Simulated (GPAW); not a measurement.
# Angle-resolved view of the (001) face of hcp Ti (6-atom slab), part 4 of 4

How far below the vacuum do the levels of the (001) face of hcp Ti (6-atom slab) lie, and where along the normal do they sit?

GPAW 26.7.0; DFT, PBEsol, PAW datasets of GPAW, plane waves, scalar-relativistic.

So far, work function, upper face (eV): step 3 (relaxing the atoms) 4.45.

### 4. Layer-resolved bands, DOS and potential (continued)

Peaks of A(k,E) at the labelled points: for each region the eleven nearest the zero at most, each over 6 % of that point's highest, and the highest may be left out; weight and spread sum the levels within three half widths or 0.3 eV, so near peaks share levels. Peaks of the spectral function, the first 40 of 52 rows:

```
point  weight on  E (eV)  A (1/eV)  weight near the peak  rms spread of levels (eV)
    K      total    -1.3     13.22                     9                      0.164
    K      total    -0.8     5.995                     5                      0.225
    K      total     0.1     10.72                     7                      0.143
    K        top   -1.62     2.524                 2.622                      0.175
    K        top   -1.34     3.516                 2.622                      0.175
    K        top    -0.8      2.26                 1.484                      0.228
    K        top    0.12     3.987                 2.514                      0.139
    K     middle   -1.28     6.261                 3.756                      0.128
    K     middle   -0.08     2.726                 1.971                      0.138
    K     middle    0.08     2.812                 1.971                      0.138
    Γ      total   -5.98     2.336                     1                          0
    Γ      total   -5.46     2.393                     1                          0
    Γ      total   -4.66     2.324                     1                          0
    Γ      total   -3.76     2.385                     1                          0
    Γ      total   -3.08     2.665                     2                      0.167
    Γ      total   -2.76     2.615                     2                      0.167
    Γ      total   -0.18     5.134                     2                      0.004
    Γ      total     0.6     16.76                    10                      0.108
    Γ        top   -5.98     0.552                 0.219                          0
    Γ        top   -5.46     0.966                 0.421                          0
    Γ        top   -4.66     0.775                 0.332                          0
    Γ        top   -3.76     0.793                 0.329                          0
    Γ        top   -3.08      1.06                 0.674                      0.161
    Γ        top   -2.78     0.723                 0.674                      0.161
    Γ        top   -0.18     2.129                 0.872                      0.004
    Γ        top    0.62     6.138                 3.437                      0.084
    Γ     middle      -6     1.233                 0.562                          0
    Γ     middle   -5.48     0.464                 0.158                          0
    Γ     middle   -4.66     0.773                 0.337                          0
    Γ     middle   -3.76       0.8                 0.342                          0
    Γ     middle   -2.76     1.172                 0.652                      0.138
    Γ     middle   -0.16     0.867                 0.248                      0.004
    Γ     middle    0.58     4.516                 3.122                      0.134
    M      total   -2.58       5.9                     5                      0.177
    M      total    -2.2     7.041                     6                      0.191
    M      total   -1.46     3.557                     2                      0.124
    M      total   -1.24     3.885                     4                      0.262
    M      total   -0.84     6.078                     4                       0.18
    M      total    0.44     6.065                     4                      0.151
    M      total    1.16     5.715                     3                      0.076
```

The planar mean, electrostatic potential oscillates, so the rows of the table below give means over windows of 2.26 Å about each position, cut where the curve ends. Its maxima inside the range that stand out by 2 % of the span (Å: eV): 8.3: -1.61, 10.5: -0.496, 12.8: -0.352, 15.2: -0.496, 17.4: -1.61. Its minima: 7.2: -19.4, 9.4: -19.3, 11.7: -19.2, 14.0: -19.2, 16.3: -19.3, 18.5: -19.4.

From the Fermi level. The planar mean, electrostatic potential by z; means over each step:

z (Å), planar mean, electrostatic potential (eV) and a bar from the least value:
```
     1.13        4.4 ##############################
     3.39        4.4 ##############################
     5.65        1.2 #######################
     7.91       -9.5 
    10.17       -8.2 ###
    12.43       -8.2 ###
    14.69       -8.3 ##
    16.95       -9.3 
    19.21       -6.3 #######
    21.47        4.3 ##############################
    23.73        4.4 ##############################
```

DOS against E, zero at the Fermi level; read off at these points:

E (eV), DOS (states/eV/cell) and a bar:
```
    -7.25        0.0 
    -7.05        0.0 
    -6.75        0.0 
    -6.55        0.0 
    -6.25        0.0 
    -6.05        0.1 
    -5.75        0.3 #
    -5.55        0.3 #
    -5.25        0.5 #
    -5.05        0.6 ##
    -4.75        0.5 #
    -4.55        1.0 ###
    -4.25        0.7 ##
    -4.05        1.2 ###
    -3.75        1.2 ###
    -3.55        1.5 ####
    -3.25        1.8 #####
    -3.05        2.1 ######
    -2.75        3.5 ##########
    -2.55        5.0 ##############
    -2.25        6.8 ###################
    -2.05        7.1 ####################
    -1.85        8.1 ######################
    -1.75        7.9 ######################
    -1.55        5.7 ################
    -1.25        7.7 #####################
    -1.05        9.2 ##########################
    -0.75       10.8 ##############################
    -0.55        8.4 #######################
    -0.25        7.7 #####################
    -0.05        8.3 #######################
```

Electrostatic potential energy averaged over the atom's compensation charge by atom:

```
atom  electrostatic potential energy averaged over the atom's compensation charge (eV)
 Ti1                                                                             -77.6
 Ti2                                                                             -77.4
 Ti3                                                                             -77.6
 Ti4                                                                             -77.6
 Ti5                                                                             -77.4
 Ti6                                                                             -77.6
```

States with weight above 0.08 nearest the zero at K of the zone, within the window kept, -6.0 to 1.3 eV (levels that the program groups as degenerate share a row):

```
E (eV)  weight, total  weight, top  weight, middle
 -1.39           2.00         0.55            0.89
 -1.28           1.00         0.28            0.45
 -1.25           1.00         0.07            0.86
 -1.25           2.00         0.58            0.84
 -0.79           2.00         0.83            0.33
 -0.12           2.00         0.56            0.88
  0.11           2.00         0.55            0.90
  0.12           1.00         0.49            0.02
  0.12           1.00         0.49            0.02
  0.33           1.00         0.43            0.15
```

States with weight above 0.08 nearest the zero at Γ of the zone, within the window kept, -6.0 to 1.3 eV (levels that the program groups as degenerate share a row):

```
E (eV)  weight, total  weight, top  weight, middle
 -3.09           1.00         0.43            0.14
 -2.75           1.00         0.24            0.51
 -0.19           1.00         0.43            0.13
 -0.18           1.00         0.44            0.12
  0.32           1.00         0.11            0.79
  0.45           1.00         0.32            0.37
  0.56           2.00         0.65            0.70
  0.57           2.00         0.83            0.34
  0.67           2.00         0.76            0.48
  0.67           2.00         0.78            0.45
```

States with weight above 0.08 nearest the zero at M of the zone, within the window kept, -6.0 to 1.3 eV (levels that the program groups as degenerate share a row):

```
E (eV)  weight, total  weight, top  weight, middle
 -1.24           1.00         0.45            0.10
 -0.94           1.00         0.28            0.45
 -0.82           1.00         0.25            0.51
 -0.78           1.00         0.20            0.60
  0.28           1.00         0.43            0.15
  0.43           1.00         0.42            0.16
  0.48           1.00         0.29            0.43
  0.70           1.00         0.45            0.10
  1.07           1.00         0.11            0.79
  1.17           1.00         0.39            0.22
```

The largest force component on a free atom is 0.009 eV/Å, so the atoms are at rest for these settings too.

### 5. What came out

```
work function          : 4.44 eV
states held at the top : 0.12 eV at K (49 % on each face); 0.12 eV at K (49 % on each face); -1.65 eV at K (47 % on each face)
```

The Fermi level of the (001) face of hcp Ti (6-atom slab) lies 4.44 eV below the vacuum. 3 levels of weight over 0.3 between −3.0 and 3.0 eV at the labelled points keep to the outer layers (over 36 % in the top region, under 6 % in the middle), as surface states do (in so thin a slab a quantum-well level with a node in the middle can look the same); of these the nearest to the zero is at 0.12 eV (K), an empty state that only inverse or two-photon photoemission would see. Small or evenly spaced maxima in the DOS and spectra can be ripples of the k-mesh or the slab's few quantum-well levels. The slab's own atoms span 11.2 Å, so bulk bands appear as a few quantum-well levels, and states of the two faces can mix.

Run times and hardware (GPAW, PBEsol, Ti, cutoff 420 eV), all on 4 MPI ranks of AMD EPYC 9R45 (Zen 5), shared host:

| run | atoms | k-mesh | wall time |
| --- | --- | --- | --- |
| SCF | 2 | 12×12×6 | 11 s |
| relaxation | 6 | 12×12×1 | 8 min |
| SCF and bands | 6 | 18×18×1 | 2.7 min |

[Logs are printed without paths, hosts, clocks, repeated set-up lines and the standing remarks that a program may print on its own settings, such as how far it seeks lower states.]

[Hosts, paths, dates, database ids (printed as entryN), source tags and the programs' standing remarks are cut or masked in the printed files.]

[Maps of the electrostatic potential energy from the unnamed code leave out the sawtooth potential of an applied field or a dipole correction, so their vacuum need not be flat; work functions include it.]
